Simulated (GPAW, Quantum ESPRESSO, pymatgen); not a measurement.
# Ag (Silver): is the PBE cell converged?, part 2 of 2

A determination of Ag (Silver) (doi:10.1007/BF01174717, 1988; from the Crystallography Open Database) has the symmetry Fm-3m by its coordinates and, in the standard setting, a = 4.0860 Å, at 293 K. Of 2 other database entries left by a screen for date, conditions and known doubts (one for each paper, copies merged, outliers from papers on other subjects dropped), 2 agree within 0.3 % on the edges; their volumes differ by less than 0.1 %. The database also has entries of this formula in P6_3/mmc, which weren't examined. The calculations give a static lattice, without the thermal and zero-point expansion that the measured cell holds, so a cell somewhat smaller than measured can be the better one. The base settings aren't converged: a higher cutoff moves the PBE volume by +1.7 %. Before PBE is judged against this, how far do numerical settings and the program move its result?

Plane-wave DFT relaxations.

So far, final volume (Å³): step 2 (PBE, the base run (Quantum ESPRESSO, GBRV 1.5 ultrasoft)) 17.6; step 3 (k-mesh 7×7×7) 17.5; step 4 (cutoff 734.707 eV, other density grid) 17.9; step 5 (k-mesh 10×10×10) 17.6.

### Step 6. PBE, k-mesh 18×18×18

Level of this step: DFT, PBE, plane waves, GBRV 1.5 ultrasoft potentials, scalar-relativistic, no spin, cell and ions relaxed at zero pressure, no thermal or zero-point expansion (Quantum ESPRESSO).

This run takes the base input with another k-mesh, to see whether the cell has converged in Brillouin-zone sampling.

Contents of pw.in:

```
&control
  calculation = 'vc-relax'
  pseudo_dir = './'
  outdir = './tmp'
  disk_io = 'none'
  tstress = .true.
  tprnfor = .true.
  forc_conv_thr = 3.89e-04
  etot_conv_thr = 1.0e-4
  nstep = 60
/
&system
  ibrav = 0
  nat = 1
  ntyp = 1
  ecutwfc = 40
  ecutrho = 240
  occupations = 'smearing'
  smearing = 'fd'
  degauss = 0.00367
/
&electrons
  conv_thr = 5.0e-09
  mixing_beta = 0.4
  electron_maxstep = 120
/
&ions
/
&cell
  press_conv_thr = 0.15
/
ATOMIC_SPECIES
  Ag 107.868 ag_pbe_v1.4.uspp.F.UPF
CELL_PARAMETERS angstrom
  0.00000000 2.04300000 2.04300000
  2.04300000 0.00000000 2.04300000
  2.04300000 2.04300000 0.00000000
ATOMIC_POSITIONS crystal
  Ag 0.00000000 0.00000000 0.00000000
K_POINTS automatic
  18 18 18 0 0 0
```

Command:

```bash
$ OMP_NUM_THREADS=1 mpirun -n 4 pw.x -nk 4 -in pw.in > pw.x.log
```

What it wrote:

```text
[banner, memory and clock lines left out]
Program PWSCF v.7.5 starts

          URL

     Message from routine setup:
     using ibrav=0 with symmetry is DISCOURAGED, use correct ibrav instead

     G-vector sticks info

     bravais-lattice index     =            0
     lattice parameter (alat)  =       5.4599  a.u.
     unit-cell volume          =     115.0884 (a.u.)^3
     number of atoms/cell      =            1
[...]
Total force =     0.000000     Total SCF correction =     0.000000

     Computing stress (Cartesian axis) and pressure

          total   stress  (Ry/bohr**3)                   (kbar)     P=       -1.39
[...]
-0.00000000  -0.00000943  -0.00000000           -0.00       -1.39       -0.00
  -0.00000000  -0.00000000  -0.00000943           -0.00       -0.00       -1.39

     Message from routine punch:
     Nothing written, as per user request (disk_io='none')

     [... timings left out ...]
[key lines of the parts left out:]
!    total energy              =    -295.62137488 Ry
the Fermi energy is    16.6926 ev
convergence has been achieved in   9 iterations
```

Wall time 31 s (4 MPI ranks of Arm Neoverse N1, shared host); peak memory 0.23 GiB; 2.1 min of CPU time.

Conventional cell: a = 4.1260 Å (+0.98 %); volume 17.560 Å³ an atom.

PBE, k-mesh 18×18×18: volume error +3.0 %, against +3.0 % for PBE; the edges move by 0.01 % at most.

### Step 7. PBE (GPAW)

Another program, GPAW, with other potentials tests how much of the PBE result belongs to the implementation.

An ASE script drives it: GPAW 26.7.0, plane waves to 700 eV, k-mesh 14×14×14, Fermi–Dirac 0.05 eV, symmetry fixed, BFGS on atoms and cell to 0.01 eV/Å.

Command:

```bash
$ OMP_NUM_THREADS=1 mpirun -n 4 gpaw python run.py > run.log
```

What it wrote:

```text
Step     Time          Energy          fmax
BFGS:    0 --:--:--       -2.857149        0.485577
BFGS:    1 --:--:--       -2.864760        0.248640
BFGS:    2 --:--:--       -2.867659        0.019496
BFGS:    3 --:--:--       -2.867677        0.000859
converged: True
cell: [ 2.93242  2.93242  2.93242 60.      60.      60.     ]
pressure (GPa): 0.008
```

Conventional cell: a = 4.1471 Å (+1.49 %); volume 17.831 Å³ an atom.

PBE (GPAW): volume error +4.6 %, against +3.0 % for PBE; the edges move by 0.50 % at most; the base run's own cutoff isn't converged, which accounts for much of it.

### Step 8. PBE (QE, PseudoDojo)

Quantum ESPRESSO runs PBE again with another set of potentials, PseudoDojo 0.4.1 norm-conserving, and a cutoff of 1143 eV that wasn't tested.

pw.in, as its differences from that of step 6:

```diff
@@ -15,4 +15,4 @@
   ntyp = 1
-  ecutwfc = 40
-  ecutrho = 240
+  ecutwfc = 84
+  ecutrho = 336
   occupations = 'smearing'
@@ -32,3 +32,3 @@
 ATOMIC_SPECIES
-  Ag 107.868 ag_pbe_v1.4.uspp.F.UPF
+  Ag 107.868 Ag.upf
 CELL_PARAMETERS angstrom
@@ -40,2 +40,2 @@
 K_POINTS automatic
-  18 18 18 0 0 0
+  14 14 14 0 0 0
```

Command:

```bash
$ OMP_NUM_THREADS=1 mpirun -n 4 pw.x -nk 4 -in pw.in > pw.x.log
```

What it wrote:

```text
[banner, memory and clock lines left out]
Program PWSCF v.7.5 starts

          URL

     Message from routine setup:
     using ibrav=0 with symmetry is DISCOURAGED, use correct ibrav instead

     G-vector sticks info

     bravais-lattice index     =            0
     lattice parameter (alat)  =       5.4599  a.u.
     unit-cell volume          =     115.0884 (a.u.)^3
     number of atoms/cell      =            1
[...]
Total force =     0.000000     Total SCF correction =     0.000000

     Computing stress (Cartesian axis) and pressure

          total   stress  (Ry/bohr**3)                   (kbar)     P=        1.35
[...]
-0.00000000   0.00000917  -0.00000000           -0.00        1.35       -0.00
  -0.00000000  -0.00000000   0.00000917           -0.00       -0.00        1.35

     Message from routine punch:
     Nothing written, as per user request (disk_io='none')

     [... timings left out ...]
[key lines of the parts left out:]
!    total energy              =    -310.03806354 Ry
the Fermi energy is    16.4102 ev
convergence has been achieved in  12 iterations
```

It took 47 s on 4 MPI ranks; peak memory 0.23 GiB; 3.1 min of CPU time.

Conventional cell: a = 4.1453 Å (+1.45 %); volume 17.808 Å³ an atom.

PBE (QE, PseudoDojo): volume error +4.4 %, against +3.0 % for PBE; the edges move by 0.46 % at most; the base run's own cutoff isn't converged, which accounts for much of it.

### Step 9. PBE, smearing 1.5 eV

The next run changes the settings shown in the input.

pw.in, as its differences from that of step 8:

```diff
@@ -9,3 +9,3 @@
   etot_conv_thr = 1.0e-4
-  nstep = 60
+  nstep = 30
 /
@@ -15,7 +15,7 @@
   ntyp = 1
-  ecutwfc = 84
-  ecutrho = 336
+  ecutwfc = 40
+  ecutrho = 240
   occupations = 'smearing'
   smearing = 'fd'
-  degauss = 0.00367
+  degauss = 0.11025
 /
@@ -32,3 +32,3 @@
 ATOMIC_SPECIES
-  Ag 107.868 Ag.upf
+  Ag 107.868 ag_pbe_v1.4.uspp.F.UPF
 CELL_PARAMETERS angstrom
```

What it wrote:

```text
[banner, memory and clock lines left out]
Program PWSCF v.7.5 starts

          URL

     Message from routine setup:
     using ibrav=0 with symmetry is DISCOURAGED, use correct ibrav instead

     G-vector sticks info

     bravais-lattice index     =            0
     lattice parameter (alat)  =       5.4599  a.u.
     unit-cell volume          =     115.0884 (a.u.)^3
     number of atoms/cell      =            1
     number of atomic types    =            1
     number of electrons       =        19.00
     number of Kohn-Sham states=           14
     kinetic-energy cutoff     =      40.0000  Ry
     charge density cutoff     =     240.0000  Ry
     scf convergence threshold =      5.0E-09
     mixing beta               =       0.4000
     number of iterations used =            8  plain     mixing
     energy convergence thresh.=      1.0E-04
     force convergence thresh. =      3.9E-04
     press convergence thresh. =      1.5E-01
     Exchange-correlation=  SLA  PW   PBX  PBC
                           (   1   4   3   4   0   0   0)
     nstep                     =           30

     celldm(1)=   5.459869  celldm(2)=   0.000000  celldm(3)=   0.000000
     celldm(4)=   0.000000  celldm(5)=   0.000000  celldm(6)=   0.000000

     crystal axes: (cart. coord. in units of alat)
               a(1) = (   0.000000   0.707107   0.707107 )
               a(2) = (   0.707107   0.000000   0.707107 )
               a(3) = (   0.707107   0.707107   0.000000 )

     reciprocal axes: (cart. coord. in units 2 pi/alat)
               b(1) = ( -0.707107  0.707107  0.707107 )
               b(2) = (  0.707107 -0.707107  0.707107 )
               b(3) = (  0.707107  0.707107 -0.707107 )

     PseudoPot. # 1 for Ag read from file:
     ./ag_pbe_v1.4.uspp.F.UPF
     Pseudo is Ultrasoft + core correction, Zval = 19.0
     Generated by new atomic code, or converted to UPF format
     Using radial grid of  887 points,  6 beta functions with:
                l(1) =   0
                l(2) =   0
                l(3) =   1
[...]
Q(r) pseudized with  6 coefficients,  rinner =    1.300   1.300   1.300
                                                       1.300   1.300

     atomic species   valence    mass     pseudopotential
     Ag               19.00   107.86800     Ag( 1.00)

     48 Sym. Ops., with inversion, found

   Cartesian axes

     site n.     atom                  positions (alat units)
         1        Ag     tau(   1) = (   0.0000000   0.0000000   0.0000000  )

     number of k points=   104  Fermi-Dirac smearing, width (Ry)=  0.1103
     [... k-point list left out ...]

     Dense  grid:     7239 G-vectors     FFT dimensions: (  27,  27,  27)

     Smooth grid:     3839 G-vectors     FFT dimensions: (  24,  24,  24)

[...]
reciprocal axes: (cart. coord. in units 2 pi/alat)
               b(1) = ( -0.652642  0.652642  0.652642 )
               b(2) = (  0.652642 -0.652642  0.652642 )
               b(3) = (  0.652642  0.652642 -0.652642 )

     PseudoPot. # 1 for Ag read from file:
     ./ag_pbe_v1.4.uspp.F.UPF
     Pseudo is Ultrasoft + core correction, Zval = 19.0
     Generated by new atomic code, or converted to UPF format
     Using radial grid of  887 points,  6 beta functions with:
[...]
l(5) =   2
                l(6) =   2
     Q(r) pseudized with  6 coefficients,  rinner =    1.300   1.300   1.300
                                                       1.300   1.300

     atomic species   valence    mass     pseudopotential
     Ag               19.00   107.86800     Ag( 1.00)

     48 Sym. Ops., with inversion, found

   Cartesian axes

     site n.     atom                  positions (alat units)
         1        Ag     tau(   1) = (   0.0000000   0.0000000   0.0000000  )

     number of k points=   104  Fermi-Dirac smearing, width (Ry)=  0.1103
     [... k-point list left out ...]

     Dense  grid:     9257 G-vectors     FFT dimensions: (  30,  30,  30)

     Smooth grid:     5029 G-vectors     FFT dimensions: (  24,  24,  24)

     Initial potential from superposition of free atoms

     starting charge      18.5000, renormalised to      19.0000
     Starting wfcs are   13 randomized atomic wfcs +    1 random wfcs

     per-process dynamical memory:    20.9 Mb

     Self-consistent Calculation

[...]
total energy              =    -295.74218914 Ry
[...]
iteration #  8     ecut=    40.00 Ry     beta= 0.40
     Davidson diagonalization with overlap
     ethr =  9.03E-10,  avg # of iterations =  2.0

     total energy              =    -295.74218917 Ry
     estimated scf accuracy    <          2.8E-10 Ry

     iteration #  9     ecut=    40.00 Ry     beta= 0.40
     Davidson diagonalization with overlap
     ethr =  1.49E-12,  avg # of iterations =  2.0

     End of self-consistent calculation
     [... eigenvalues left out ...]
     the Fermi energy is    13.2997 ev

!    total energy              =    -295.74218917 Ry
     estimated scf accuracy    <          5.8E-12 Ry
     smearing contrib. (-TS)   =      -0.31902939 Ry
     internal energy E=F+TS    =    -295.42315978 Ry

     The total energy is F=E-TS. E is the sum of the following terms:
     one-electron contribution =    -150.27793072 Ry
     hartree contribution      =      81.49979819 Ry
     xc contribution           =     -28.79950568 Ry
     ewald contribution        =    -197.84552158 Ry

     convergence has been achieved in   9 iterations

     Forces acting on atoms (cartesian axes, Ry/au):

     atom    1 type  1   force =     0.00000000    0.00000000    0.00000000

     Total force =     0.000000     Total SCF correction =     0.000000

     Computing stress (Cartesian axis) and pressure

          total   stress  (Ry/bohr**3)                   (kbar)     P=      -14.47
[...]
0.00000000  -0.00009838   0.00000000            0.00      -14.47        0.00
   0.00000000   0.00000000  -0.00009838            0.00        0.00      -14.47

     Message from routine punch:
     Nothing written, as per user request (disk_io='none')

     [... timings left out ...]
```

The job ended after 27 s (4 MPI ranks; peak memory 0.23 GiB).

The run finished. A setting was moved off its sound value on purpose, so it serves as a test and not as the result.

The fault put into the input: smearing far too wide (width = 1.5).

Cell at the end: a = 4.427 Å, against 4.126 Å for PBE.

A wide smearing empties bonding states and fills antibonding ones, which acts as a hot electron gas and swells the cell. The cure is a width of 0.05 eV or so.

### Step 10. Side by side

```tsv
run	Δa (%)	ΔV (%)	wall time
PBE	+0.99	+3.0	19 s
PBE, k-mesh 7×7×7	+0.84	+2.5	5.7 s
PBE, cutoff 735 eV	+1.56	+4.7	23 s
PBE, k-mesh 10×10×10	+1.08	+3.3	9.7 s
PBE, k-mesh 18×18×18	+0.98	+3.0	31 s
PBE (GPAW)	+1.49	+4.6	-
PBE (QE, PseudoDojo)	+1.45	+4.4	47 s
```

Quantum ESPRESSO times are on 4 MPI ranks of Arm Neoverse N1, shared host.

### Step 11. What came out

| Quantity | Value |
| --- | --- |
| measured volume | 17.054 Å³ an atom |
| PBE, base settings | 17.564 Å³ an atom (+3.0 %) |
| range over the runs of the table | +2.5 to +4.7 % |

Among the runs of the table, settings and programs move the PBE volume by 1.8 points at most (PBE, cutoff 735 eV) and single edges by 0.57 %, against a volume error of +3.0 % in the base run. A denser mesh and a higher cutoff move no edge by more than 0.58 %, so the base run isn't converged beyond that, and a plateau wasn't shown. The change in volume isn't small beside the error itself, so the nearness to experiment shouldn't be read finely. Across programs and their potentials the volume differs by +1.6 points (PBE (GPAW)) and +1.4 points (PBE (QE, PseudoDojo)); against the run at the higher cutoff the differences are -0.2 and -0.3 points. For PBE (GPAW), the base run's own cutoff isn't converged, which accounts for much of it. For PBE (QE, PseudoDojo), the base run's own cutoff isn't converged, which accounts for much of it. Thermal and zero-point motion add to the measured volume, from a few tenths of a percent in stiff or open networks to a few percent in soft salts, soft metals and crystals of the lightest elements. A static lattice lacks it, so the fair target lies below the measured volume, by an amount that wasn't calculated. The series held 11 more runs that this account leaves out, of which 1 used unsound settings on purpose. Their results may lie outside the ranges given here.

[Logs are printed without paths, hosts, clocks, repeated set-up lines and the standing remarks that a program may print on its own settings, such as how far it seeks lower states.]

[Hosts, paths, dates, database ids (printed as entryN), source tags and the programs' standing remarks are cut or masked in the printed files.]

[Quantum ESPRESSO's closing line is left out.]
